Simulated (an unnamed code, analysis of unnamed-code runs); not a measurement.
# NbPO5 (P4/nmm), nudged elastic band: H turning about O (q = +1), part 4 of 4

Wanted: path and barrier of a jump of H in NbPO5 (P4/nmm) at charge +1. The case: H turning about O, in a cell of 28 host atoms with 1 H put in.

unnamed code; plane-wave PAW DFT, PBEsol; nudged elastic band between two relaxed defect structures at fixed charge in a uniform background.

So far, barrier forward (eV): step 4 (nudged elastic band, charge +1) 0.120.

## Step 5: Single point at the top of the path, PBEsol

A single point at the top of the band gives the levels near the gap and the populations there.

This step: plane-wave PAW DFT, PBEsol; single point of a defect supercell on a structure of the PBEsol path.

qp1.top.probe/input.yaml

```yaml
crystal:
  lattice:
    - [0.0, 6.44834403, 4.0730392]
    - [6.44834403, 0.0, 4.0730392]
    - [6.44834403, 6.44834403, 0.0]
  atoms:
    - { symbol: Nb, position: [0.35038782, 0.85410282, 0.64239221] }
    - { symbol: Nb, position: [0.84985071, 0.35455999, 0.14287143] }
    - { symbol: Nb, position: [0.1413697, 0.65046469, 0.34655474] }
    - { symbol: Nb, position: [0.61219905, 0.12137441, 0.87566708] }
[... 4 atom lines left out ...]
    - { symbol: O, position: [0.25758962, 0.45642276, 0.53724961] }
    - { symbol: O, position: [0.7553623, 0.95147836, 0.04236302] }
    - { symbol: O, position: [0.45804581, 0.26881589, 0.73150587] }
    - { symbol: O, position: [0.9452193, 0.75303213, 0.24698335] }
    - { symbol: O, position: [0.36933575, 0.86339089, 0.13355636] }
    - { symbol: O, position: [0.87155641, 0.33384699, 0.66264507] }
[... 3 atom lines left out ...]
    - { symbol: O, position: [0.74247037, 0.94996095, 0.74346965] }
    - { symbol: O, position: [0.4421131, 0.25052932, 0.05013048] }
    - { symbol: O, position: [0.95390251, 0.75729623, 0.54042121] }
[... 8 atom lines left out ...]
    - { symbol: H, position: [0.9589363, 0.26822795, 0.72659457] }
total_charge: 1
basis:
  ecutwfc: 420
  xc_grid: 2
hamiltonian:
  xc: pbesol
kpoints:
  mp_grid: { grid: [1, 1, 1] }
scf:
  occupations: { method: fixed }
  max_iter: 100
output:
  forces: true
  eigenvalues: true
  eigenstates: { localisation: true }
  populations: true
  write_density: true
  write_potential: true
  volumetric_format: npy
  elf: true
checkpoint:
  write: "../qp1.top.probe.run"
  compress: false
  write_wavefunctions: false
  write_every: 100000
```

Run with:

```console
$ dft run input.yaml --threads 4 --pin off --max-ram 7536MiB --backend cpu --events-out ev --progress --plain --runs-dir out
```

Numbers of over 12 decimals in the logs are rounded to 6 here.

What it wrote:

```text
[...]
Crystal: 29 atoms, lattice volume = 338.723 Å³
Basis set: ecut = 420 eV, 6633 PW (Γ), exchange–correlation on 108×108×128 points (8 copies of the dense FFT grid, shifted against one another)
Bands: 125, of which v1, the nominal top of the filled ones, is band 96 counted from 1 (95 counted from 0)
Symmetry: 1 space group operations
[...]
k-points: 1
[...]
SCF iter   1: F=—  HF=-32201.929074 eV  |F-HF|=—  |Δ(HF+E_count)|=         —  Δρ=1.04e-2  dr2=3.47e-1  ethr=1.77e-3  ⟨swp⟩=5.0  Hψ=492  notcnv=0  defer=24
[...]
SCF iter  10: F=-32201.858674 eV  HF=-32201.858674 eV  |F-HF|=2.10e-8  |Δ(HF+E_count)|=   1.52e-7  Δρ=3.84e-6  dr2=5.43e-8  ethr=5.21e-11  ⟨swp⟩=23.0  Hψ=1240  notcnv=0
SCF 1 converged in 10 iterations: F = -32201.858674 eV  dr2 = 5.43e-8
[...]
SCF converged after 10 iterations
Free energy (F): -32201.858674 eV
[...]
[... 5 atoms left out ...]
  atom  10  O      0.00217834     0.00217348    -0.00204896
  atom  11  O     -0.00229192    -0.00139690     0.00236507
  atom  12  O     -0.00257697     0.00182822    -0.00287587
  atom  13  O     -0.00054389    -0.00008271     0.00263119
  atom  14  O      0.00028299     0.00038096     0.00398356
  [... 3 atoms left out ...]
  atom  18  O     -0.00238716     0.00109425     0.00075593
  atom  19  O     -0.00181789    -0.00255681     0.00138875
  [... 9 atoms left out ...]
  atom  29  H      0.00018952     0.00128740    -0.00251411
  max |Σ_I F_I| component: 1.08e-4 eV/Å
--- Band table (eV) ---
[...]
--- Löwdin populations: 29 sites ---
  site symbol       q [e]
     0     Nb     11.4099
     1     Nb     11.4099
     2     Nb     11.3781
     3     Nb     11.3497
  [... 5 atoms left out ...]
     9      O      6.6762
    10      O      6.6176
    11      O      6.6401
    12      O      6.4590
    13      O      6.5994
  [... 3 atoms left out ...]
    17      O      6.6443
    18      O      6.6444
  [... 9 atoms left out ...]
    28      H      0.6092
  spilling = 0.010887 (of n_electrons = 192.000000)
[key lines of the parts left out:]
Fermi energy:    5.675364 eV
```

Run time: 2.8 s. Hardware: 4 threads of AMD EPYC 7R13 (Zen 3), shared host; peak memory 0.57 GiB.

This step gave:

| Property | Result |
| --- | --- |
| free energy | -32201.8587 eV |

States next to the filling edge at the first k-point, on the run's own zero (eigenstates.tsv). The participation number counts the atoms that a state is spread over, of 29; bands count from 0.

```csv
spin,band,energy (eV),occupation,participation,largest share on,share
both,90,4.928,2.00,6.9,O15,0.24
both,91,4.948,2.00,5.2,O16,0.30
both,92,4.961,2.00,3.5,O15,0.37
both,93,5.334,2.00,16.7,O24,0.07
both,94,5.435,2.00,16.5,O10,0.08
both,95,5.675,2.00,16.3,O28,0.07
both,96,8.846,0.00,3.0,Nb4,0.55
both,97,8.998,0.00,4.7,Nb4,0.41
both,98,9.062,0.00,5.3,Nb4,0.31
both,99,9.198,0.00,7.3,Nb4,0.26
both,100,9.294,0.00,5.2,Nb1,0.31
```

Under PBEsol at the zone centre alone, the highest filled state is spread over 16 of 29 atoms, and the lowest empty one, 3.17 eV above it, is spread over 3 of 29 atoms.

Valence electrons by atom (Löwdin), nearest atoms first, with the excess over far atoms of the same element, which can also hold differences between inequivalent host sites (the log counts sites from 0):

```csv
atom,distance from the centre (Å),electrons,excess
O14,0.75,6.599,-0.029
Nb4,1.21,11.350,-0.060
H29,1.44,0.609,-
O10,2.33,6.676,0.048
O11,2.35,6.618,-0.011
O19,2.37,6.644,0.016
O18,2.41,6.644,0.016
Nb3,3.11,11.378,-0.032
```

ELF in the ac plane at fractional y = 0.265, through the centre, with atoms of P and O and H within 0.45 Å of it. It is the smooth field of the valence electrons, not physical close to the nuclei.

Values, 13 rows by 16 columns, each cell a mean:
```
0.63 0.64 0.66 0.18 0.02 0.09 0.38 0.65 0.69 0.57 0.21 0.03 0.01 0.05 0.45 0.81
0.69 0.70 0.79 0.49 0.17 0.39 0.43 0.22 0.16 0.22 0.14 0.11 0.15 0.09 0.08 0.37
0.17 0.40 0.54 0.31 0.27 0.72 0.76 0.71 0.42 0.32 0.40 0.27 0.59 0.61 0.61 0.39
0.54 0.13 0.27 0.14 0.03 0.47 0.75 0.51 0.74 0.48 0.18 0.17 0.58 0.77 0.79 0.93
0.57 0.13 0.12 0.25 0.27 0.24 0.43 0.64 0.78 0.77 0.35 0.06 0.26 0.72 0.80 0.76
0.28 0.06 0.02 0.06 0.11 0.15 0.15 0.12 0.22 0.31 0.19 0.04 0.03 0.17 0.42 0.49
0.03 0.03 0.03 0.02 0.01 0.02 0.03 0.02 0.02 0.02 0.01 0.01 0.01 0.01 0.02 0.03
0.17 0.14 0.17 0.12 0.06 0.02 0.01 0.07 0.26 0.32 0.20 0.06 0.03 0.12 0.35 0.33
0.70 0.53 0.30 0.25 0.25 0.13 0.03 0.07 0.43 0.69 0.62 0.28 0.12 0.14 0.63 0.81
0.59 0.67 0.65 0.10 0.08 0.23 0.15 0.03 0.13 0.53 0.66 0.41 0.45 0.52 0.35 0.70
0.65 0.76 0.76 0.43 0.24 0.53 0.50 0.22 0.04 0.08 0.27 0.28 0.41 0.72 0.70 0.35
0.15 0.32 0.41 0.20 0.31 0.76 0.72 0.70 0.54 0.13 0.02 0.05 0.09 0.28 0.43 0.29
0.64 0.48 0.15 0.03 0.08 0.54 0.72 0.57 0.81 0.62 0.12 0.01 0.02 0.10 0.42 0.62
```
Columns run along a (7.6 Å), rows up along c (9.1 Å). Atoms in or near the plane, at fractional coordinates: P at (0.25, 0.74), P at (0.24, 0.25), O at (0.46, 0.73), O at (0.87, 0.66), O at (0.44, 0.05), O at (0.05, 0.95), O at (0.03, 0.26), H at (0.96, 0.73).

Valence density in the ac plane at fractional y = 0.265, through the centre, with atoms of P and O and H within 0.45 Å of it. It is the smooth field of the valence electrons, not physical close to the nuclei.

Ten even steps from '0' (0.0 e/Å³) to '9' (6.7 e/Å³), each cell a mean:
```
872000000232000000003
696100000001000000001
255200000000000000000
012210001000100000000
001110124410111010000
000000026961011122211
000000014894100014432
000000001354100002431
000000000011000000121
000000000000000000000
000000000000000000000
000000000000000000000
000000000000000000000
000000000000000000000
000000000000000000000
100000000000000000001
531000000000011110014
983100000000011222113
585200000000000134311
133110110000000024521
000000122100000002321
000000036520000000110
000000016961000000001
310000003773000000012
```
Columns run along a (7.6 Å), rows up along c (9.1 Å). Atoms in or near the plane, at fractional coordinates: P at (0.25, 0.74), P at (0.24, 0.25), O at (0.46, 0.73), O at (0.87, 0.66), O at (0.44, 0.05), O at (0.05, 0.95), O at (0.03, 0.26), H at (0.96, 0.73).

Electrostatic potential energy in the ac plane at fractional y = 0.265, through the centre, with atoms of P and O and H within 0.45 Å of it. With pseudopotentials it is smooth inside the atoms' cores, unlike the true potential.

Values in eV, 13 rows by 16 columns, each cell a mean:
```
-37 -31   1  11  12  12   9  -3  -8   6  10  12  12  12  11  -6
 -5 -25 -19   0   7  10   9   6  -1  -6  -1   7  10  11  11  10
  8   2 -25 -44 -31 -10 -22 -17  -4 -12 -17  -5   2   2   1   1
 -6   6  -8 -41 -51 -40 -26 -42 -28  -1  -5  -5  -5 -24 -25 -32
  5   8   8   1 -18 -24  -7  -3  -7   6   8   7   7   1 -11  -2
 11  11  12  11  10   7   7   9  11  12  12  12  11  11  11  11
 12  12  12  12  13  12  12  12  12  13  13  13  13  13  13  12
 10   7   6   8  11  13  13  13  13  12  11  11  11  12  13  12
 -6  -3 -22 -25  -6   8  12  13  12  10   6   3   1   6   8  -4
-39 -31 -30 -50 -48 -19   6  12  13  11   4  -8 -28 -28  -8 -15
 -9 -19  -8 -20 -40 -34  -4   9  12  13  10   2 -24 -47 -39 -11
  3   9  11   9   4 -11 -28 -13   8  13  13  11   4 -10 -21 -12
 -7   6  12  12  12   7 -22 -41 -18  10  13  13  12   9   5  -6
```
Columns run along a (7.6 Å; values clipped at the 3rd and 97th percentile), rows up along c (9.1 Å). Atoms in or near the plane, at fractional coordinates: P at (0.25, 0.74), P at (0.24, 0.25), O at (0.46, 0.73), O at (0.87, 0.66), O at (0.44, 0.05), O at (0.05, 0.95), O at (0.03, 0.26), H at (0.96, 0.73).

The distance between the highest filled and the lowest empty level goes from 3.28 eV at the start to 3.17 eV at the top.

## Step 6: Summary of results

* barrier forward: 0.12 eV (in doubt, see below)
* barrier backward: 0.12 eV
* end less start: 0.00 eV
* hop length: 2.81 Å
* band iterations, as the log counts them: 21

The top of the band lies 0.12 eV above the start and 0.12 eV above the end, which are alike in energy and neighbours. The path has 2 maxima, and only the highest was climbed. In at least one step between neighbouring images a covalent bond changes partner or an atom goes far. The images sample such a step coarsely, so the top may lie higher. For hydrogen, zero-point energy and tunnelling change the rate much, so no rate follows from this barrier alone. No image-charge correction is applied; it largely cancels along a path if the charge stays localised alike. Keep in mind: sampling at the zone centre alone can move energies of charged and open-shell states by tenths of an eV or more in cells of this size; periodic copies of the defect are only 7.6 Å apart.

[Logs are printed without paths, hosts, clocks, repeated set-up lines and the standing remarks that a program may print on its own settings, such as how far it seeks lower states.]

[Hosts, paths, dates, database ids (printed as entryN), source tags and the programs' standing remarks are cut or masked in the printed files.]
